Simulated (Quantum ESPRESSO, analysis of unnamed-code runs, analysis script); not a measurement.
# Where Y_Al puts its levels in AlP (F-43m) (Quantum ESPRESSO)

At which Fermi levels does Y_Al in AlP (F-43m) change its charge? Model: a cell of 54 host atoms with 1 Al taken out and 1 Y put in.

Calculated with Quantum ESPRESSO 7.5; Quantum ESPRESSO plane-wave DFT, PBEsol, GBRV 1.5 PBEsol potentials.

## Step 1: Starting point

The cell holds 54 atoms: 26 Al, 27 P and 1 Y. Its edges and angles: a = 11.598 Å, b = 11.598 Å, c = 11.598 Å, α = 60.0°, β = 60.0°, γ = 60.0°. It derives from AlP (space group F-43m). Nearest the centre at fractional (0.333, 0.667, 0.667): Y35 at 0.00 Å, P30 at 2.37 Å, P34 at 2.37 Å, P18 at 2.37 Å, P36 at 2.37 Å, Al47 at 3.87 Å, Al51 at 3.87 Å, Al53 at 3.87 Å.

Coordinates:

```xyz
54
Lattice="0.0000 8.2014 8.2014 8.2014 0.0000 8.2014 8.2014 8.2014 0.0000" Properties=species:S:1:pos:R:3 pbc="T T T"
Al    0.0000    0.0000    0.0000
P     1.3669    1.3669    1.3669
Al    2.7338    2.7338    0.0000
P     4.1007    4.1007    1.3669
Al    5.4676    5.4676    0.0000
P     6.8345    6.8345    1.3669
Al    2.7338    0.0000    2.7338
P     4.1007    1.3669    4.1007
Al    5.4676    2.7338    2.7338
P     6.8345    4.1007    4.1007
Al    8.2014    5.4676    2.7338
P     9.5683    6.8345    4.1007
Al    5.4676    0.0000    5.4676
P     6.8345    1.3669    6.8345
Al    8.2014    2.7338    5.4676
P     9.5683    4.1007    6.8345
Al   10.9352    5.4676    5.4676
P    12.3020    6.8345    6.8345
Al    0.0000    2.7338    2.7338
P     1.3669    4.1007    4.1007
Al    2.7338    5.4676    2.7338
P     4.1007    6.8345    4.1007
Al    5.4676    8.2014    2.7338
P     6.8345    9.5683    4.1007
Al    2.7338    2.7338    5.4676
P     4.1007    4.1007    6.8345
Al    5.4676    5.4676    5.4676
P     6.8345    6.8345    6.8345
Al    8.2014    8.2014    5.4676
P     9.5683    9.5683    6.8345
Al    5.4676    2.7338    8.2014
P     6.8345    4.1007    9.5683
Al    8.2014    5.4676    8.2014
P     9.5683    6.8345    9.5683
Y    10.9352    8.2014    8.2014
P    12.3020    9.5683    9.5683
Al    0.0000    5.4676    5.4676
P     1.3669    6.8345    6.8345
Al    2.7338    8.2014    5.4676
P     4.1007    9.5683    6.8345
Al    5.4676   10.9352    5.4676
P     6.8345   12.3020    6.8345
Al    2.7338    5.4676    8.2014
P     4.1007    6.8345    9.5683
Al    5.4676    8.2014    8.2014
P     6.8345    9.5683    9.5683
Al    8.2014   10.9352    8.2014
P     9.5683   12.3020    9.5683
Al    5.4676    5.4676   10.9352
P     6.8345    6.8345   12.3020
Al    8.2014    8.2014   10.9352
P     9.5683    9.5683   12.3020
Al   10.9352   10.9352   10.9352
P    12.3020   12.3020   12.3020
```

Screening for the image-charge correction: ε∞ = 8.58, ε0 = 10.80, from a response run on this crystal (DFPT, PBEsol, ph.x of Quantum ESPRESSO) at that run's own cell.

The cell's shortest repeat is 11.6 Å.

## Step 2: Quantum ESPRESSO: the charge states

Each charge needs its own total energy at its own relaxed structure. These runs start from structures relaxed at a lower cutoff in the same cell. A uniform background keeps charged cells neutral.

Method: Quantum ESPRESSO plane-wave DFT, PBEsol, GBRV 1.5 PBEsol potentials. One state in full; the table below says how the others differ.

Input file pw.in:

```
&CONTROL
  calculation = 'relax'
  prefix = 'pwscf'
  outdir = './tmp'
  pseudo_dir = './pseudo'
  tprnfor = .true.
  disk_io = 'low'
  nstep = 70
  forc_conv_thr = 0.00097
  etot_conv_thr = 0.0001
/
&SYSTEM
  ibrav = 0
  nat = 54
  ntyp = 3
  ecutwfc = 40
  ecutrho = 324
  nbnd = 117
  occupations = 'fixed'
  nspin = 2
  starting_magnetization(1) = 0.1667
  starting_magnetization(2) = 0.1
  starting_magnetization(3) = 0.0455
  tot_magnetization = 1
  tot_charge = -1
  nosym = .true.
/
&ELECTRONS
  conv_thr = 5d-08
  electron_maxstep = 100
  mixing_beta = 0.3
/
&IONS
  ion_dynamics = 'bfgs'
/
ATOMIC_SPECIES
Al    26.9815 al_pbesol_v1.uspp.F.UPF
P     30.9738 p_pbesol_v1.5.uspp.F.UPF
Y     88.9058 y_pbesol_v1.4.uspp.F.UPF
CELL_PARAMETERS angstrom
   0.0000000000    8.2013631476    8.2013631476
   8.2013631476    0.0000000000    8.2013631476
   8.2013631476    8.2013631476    0.0000000000
ATOMIC_POSITIONS crystal
Al     0.0001270294    0.0000777520    0.0001193196
P      0.0839539109    0.0834330262    0.0832824909
[... 14 atom lines left out ...]
Al    -0.0027792644    0.6665472111    0.6663869639
P      0.0523103965    0.7618948364    0.7617232479
[... 4 atom lines left out ...]
Al     0.3331912136    0.0008145739    0.6666586180
[... 5 atom lines left out ...]
Al     0.3329749774    0.3312044773    0.6663813177
P      0.4284142013    0.3860926464    0.7618018840
Al     0.3332888453    0.6669483038    0.0002334146
[... 1 atom line left out ...]
Al     0.3330750609    0.6666546254    0.3310548013
P      0.4285406316    0.7620304801    0.3859265520
Y      0.3271092857    0.6608507633    0.6606805411
P      0.4208522077    0.7546435023    0.7540757049
[... 10 atom lines left out ...]
Al     0.6724430152    0.3305883733    0.6664077880
[... 5 atom lines left out ...]
Al     0.6670179889    0.6668813190    0.6667046285
P      0.7485639845    0.7498380018    0.7496397329
K_POINTS crystal
1
0.25 0.25 0.25 1.0
```

Input file pp_potential.in:

```
&INPUTPP
  prefix = 'pwscf'
  outdir = './tmp'
  filplot = 'potential.dat'
  plot_num = 11
/
&PLOT
  nfile = 1
  filepp(1) = 'potential.dat'
  iflag = 3
  output_format = 6
  fileout = 'potential.cube'
/
```

The run is started by

```console
$ OMP_NUM_THREADS=1 mpirun -n 4 pw.x -in pw.in > pw.out
$ OMP_NUM_THREADS=1 mpirun -n 4 pp.x -in pp_potential.in > pp_potential.out
```

What it wrote:

```text
[shortened: banners, details of potentials and solvers, and blank lines are left out]
     Message from routine setup:
     the system is metallic, specify occupations
     bravais-lattice index     =            0
     lattice parameter (alat)  =      21.9179  a.u.
     unit-cell volume          =    7445.3432 (a.u.)^3
     number of atoms/cell      =           54
     number of atomic types    =            3
     number of electrons       =       225.00 (up: 113.00, down: 112.00)
     number of Kohn-Sham states=          117
     kinetic-energy cutoff     =      40.0000  Ry
     charge density cutoff     =     324.0000  Ry
     scf convergence threshold =      5.0E-08
     mixing beta               =       0.3000
     number of iterations used =            8  plain     mixing
     energy convergence thresh.=      1.0E-04
     force convergence thresh. =      9.7E-04
     Exchange-correlation= SLA  PW   PSX  PSC
                           (   1   4  10   8   0   0   0)
     nstep                     =           70
     crystal axes: (cart. coord. in units of alat)
               a(1) = (   0.000000   0.707107   0.707107 )
               a(2) = (   0.707107   0.000000   0.707107 )
               a(3) = (   0.707107   0.707107   0.000000 )
     PseudoPot. # 1 for Al read from file:
     al_pbesol_v1.uspp.F.UPF
     Pseudo is Ultrasoft + core correction, Zval =  3.0
[...]
PseudoPot. # 2 for P  read from file:
     p_pbesol_v1.5.uspp.F.UPF
     Pseudo is Ultrasoft + core correction, Zval =  5.0
[...]
PseudoPot. # 3 for Y  read from file:
     y_pbesol_v1.4.uspp.F.UPF
[...]
Smooth grid:   254491 G-vectors     FFT dimensions: (  90,  90,  90)
     Generating pointlists ...
     new r_m :   0.0827 (alat units)  1.8124 (a.u.) for type    1
     new r_m :   0.0827 (alat units)  1.8124 (a.u.) for type    2
     new r_m :   0.0928 (alat units)  2.0339 (a.u.) for type    3
     starting charge     223.9305, renormalised to     225.0000
     Self-consistent Calculation
     iteration #  1     ecut=    40.00 Ry     beta= 0.30
     total energy              =    -685.08708298 Ry
     estimated scf accuracy    <       2.57661909 Ry
     total magnetization       =     1.00 Bohr mag/cell
[...]
iteration # 14     ecut=    40.00 Ry     beta= 0.30
[...]
k = 0.1768 0.1768 0.1768 ( 31782 PWs)   bands (ev):
   -36.0809 -16.2692 -16.2257 -16.2255  -6.3150  -5.7349  -5.4043  -5.4041
[...]
k = 0.1768 0.1768 0.1768 ( 31782 PWs)   bands (ev):
   -36.0677 -16.2389 -16.2163 -16.2161  -6.3004  -5.7217  -5.3933  -5.3931
[...]
highest occupied, lowest unoccupied level (ev):     7.0292    7.1558
!    total energy              =    -685.27426355 Ry
     estimated scf accuracy    <       0.00000004 Ry
[...]
total magnetization       =     1.00 Bohr mag/cell
     absolute magnetization    =     1.09 Bohr mag/cell
     convergence has been achieved in  14 iterations
     Forces acting on atoms (cartesian axes, Ry/au):
     atom    1 type  1   force =     0.00068433   -0.00046201   -0.00036714
[...]
Total force =     0.003297     Total SCF correction =     0.000336
[...]
bfgs converged in   1 scf cycles and   0 bfgs steps
[...]
End of BFGS Geometry Optimization
     Final energy             =    -685.2742635483 Ry
[...]
ATOMIC_POSITIONS (crystal)
Al               0.0001270294        0.0000777520        0.0001193196
[...]
JOB DONE.
```

Wall time 3.6 min (4 MPI ranks of Arm Neoverse V2, shared host); peak memory 4 GiB; 14 min of CPU time.

The runs, on 4 MPI ranks of Arm Neoverse V2, shared host:

```
charge  moment held (μB)                      k-points  occupations    outcome  force calls  largest force component (eV/Å)     time
     0           no spin        one point at (¼, ¼, ¼)        fixed  converged            3                           0.021  3.9 min
     0           no spin  2×2×2 shifted by half a step        fixed  converged            1                            0.19  5.2 min
    −1                 1        one point at (¼, ¼, ¼)        fixed  converged            1                           0.020  3.6 min
    −1                 1  2×2×2 shifted by half a step        fixed  converged            1                            0.20   10 min
    +1                 1        one point at (¼, ¼, ¼)        fixed  converged            4                           0.023  9.9 min
    +1                 1  2×2×2 shifted by half a step        fixed  converged            1                            0.14   10 min
```

## Step 3: Corrections and levels

A charged cell interacts with its periodic copies and the background. The energy of a point charge, screened by the host's static dielectric constant, removes the leading part. The potential at far atoms (Gaussian weight of 0.7 Å), less the host's and less the model's, gives a shift, which enters times the charge.

The host is the defect-free supercell at the same k-points; band edges come from the unit cell, dense mesh. Chemical potentials: Al (fcc), P (black phosphorus) and Y (hcp), in the same program.

Quantum ESPRESSO, by state, in eV:

```
charge  moment (μB)  energy over the host, electrons at the valence top  point-charge term  shift at far sites  its spread  correction
     0            0                                            -1169.81              0.000               0.188       0.016       0.000
    −1            1                                            -1167.88              0.186               0.248       0.018      -0.062
    +1            1                                            -1169.93              0.186               0.142       0.022       0.328
```

Potentials at atomic sites for charge −1, some of the atoms:

```
atom  distance from the model charge, at the starting site (Å)  potential less the host's (eV)  point-charge model (eV)
 P36                                                     2.490                           0.335                    0.179
 P18                                                     2.661                           0.301                    0.146
Al23                                                     3.875                           0.173                    0.011
Al17                                                     3.901                           0.166                    0.009
Al13                                                     3.918                           0.159                    0.008
Al21                                                     3.919                           0.158                    0.008
 P12                                                     4.517                           0.142                   -0.027
  P4                                                     4.526                           0.146                   -0.027
 P52                                                     4.547                           0.134                   -0.028
  P6                                                     4.548                           0.136                   -0.028
 Al1                                                     5.469                           0.171                   -0.063
 Al3                                                     5.484                           0.159                   -0.063
 P24                                                     5.941                           0.188                   -0.052
 P50                                                     5.956                           0.193                   -0.052
Al11                                                     6.682                           0.166                   -0.063
Al41                                                     6.687                           0.196                   -0.063
 P38                                                     7.097                           0.216                   -0.077
 P44                                                     7.098                           0.160                   -0.077
```

Levels between the charges obtained, the lowest state of each, in eV from the valence top:

```
 level  corrected  uncorrected
(+1/0)     -0.211        0.117
(0/−1)      1.868        1.930
```

Limit set by the element alone; other compounds of these elements are not counted. Chemical potentials from the elements' reference states: Al 0.00 eV, P -1.14 eV, Y 0.00 eV. Formation energy by charge state (Al-rich; gap 1.45 eV):

```
charge  at valence top (eV)  at conduction bottom (eV)  correction included (eV)
    +1                 0.37                       1.82                      0.33
     0                 0.16                       0.16                      0.00
    −1                 2.02                       0.58                     -0.06
```

(Fermi level (eV), lowest formation energy (eV)): (0.00, 0.16), (0.13, 0.16), (0.26, 0.16), (0.40, 0.16), (0.53, 0.16), (0.66, 0.16), (0.79, 0.16), (0.92, 0.16), (1.05, 0.16), (1.19, 0.16), (1.32, 0.16), (1.45, 0.16)

Limit set by the element alone; other compounds of these elements are not counted. Chemical potentials from the elements' reference states: P 0.00 eV, Al -1.14 eV, Y 0.00 eV. Formation energies (P-rich), with the Fermi level at the valence top and at the conduction bottom (gap 1.45 eV):

```
charge  at valence top (eV)  at conduction bottom (eV)  correction included (eV)
    +1                -0.77                       0.68                      0.33
     0                -0.99                      -0.99                      0.00
    −1                 0.88                      -0.57                     -0.06
```

(Fermi level (eV), lowest formation energy (eV)): (0.00, -0.99), (0.13, -0.99), (0.26, -0.99), (0.40, -0.99), (0.53, -0.99), (0.66, -0.99), (0.79, -0.99), (0.92, -0.99), (1.05, -0.99), (1.19, -0.99), (1.32, -0.99), (1.45, -0.99)

## Step 4: Outcome

```yaml
gap_of_the_host: 1.45 eV
formation_energy_at_charge_0_fermi_level_at_the_valence_top_the_exchanged_atoms_from_their_elements: 0.16 eV
```

In words: With Quantum ESPRESSO, Y_Al has no stable level inside the gap between charges −1 and +1 (the lowest state changes at (+1/0) -0.21 and (0/−1) 1.87 eV), in a gap of 1.45 eV. The largest correction, 0.328 eV at charge +1, is 0.186 eV from the point charge and 0.142 eV from the shift. Of the steps between neighbouring charges, (+1/0) (-0.21 eV) and (0/−1) (1.87 eV) lie outside the gap. Where such a step puts a carrier into a host band, it costs more at these k-points than at the band edge (no band-filling term is applied), and its value means little; where the carrier stays bound, the too small gap or a large relaxation puts the step outside. At charge −1 the farther half of the atoms holds 48 % of the site moments, so the unpaired carrier is spread over the cell. At charge −1 the highest filled level, taken at these k-points, reaches the height of the host's conduction bottom or passes it, so a bound state there is at best a resonance with the band. At charge +1 the lowest empty level stands within 0.1 eV of the host's valence top or under it, so that hole isn't clearly bound. At the relaxations' single k-point the defect-free supercell missed the unit cell's energy by 0.09 eV an atom, so the energies were taken again on a 2×2×2 mesh, where forces reach 0.20 eV/Å: the structures are not quite minima there. Under P-rich conditions the lowest formation energy of the charges run is negative for Fermi levels from 0.00 to 1.45 eV. The foreign element is taken from its own standard phase; compounds that it forms with the host's elements would lower its chemical potential, for oxides and fluorides by several eV, and raise these energies as much. Keep in mind: PBEsol makes the gap too small and tends to spread out bound carriers; force components of up to 0.20 eV/Å remain in a run at the final settings.

[Logs are printed without paths, hosts, clocks, repeated set-up lines and the standing remarks that a program may print on its own settings, such as how far it seeks lower states.]

[Hosts, paths, dates, database ids (printed as entryN), source tags and the programs' standing remarks are cut or masked in the printed files.]

[Where a table of states has a column of steps, it counts the stored structures, which are thinned; the runs took as many ionic steps or more.]

[For some hosts the program warned that the k-mesh of the response run may be too coarse for force constants and the static dielectric constant; such warnings are not shown here.]
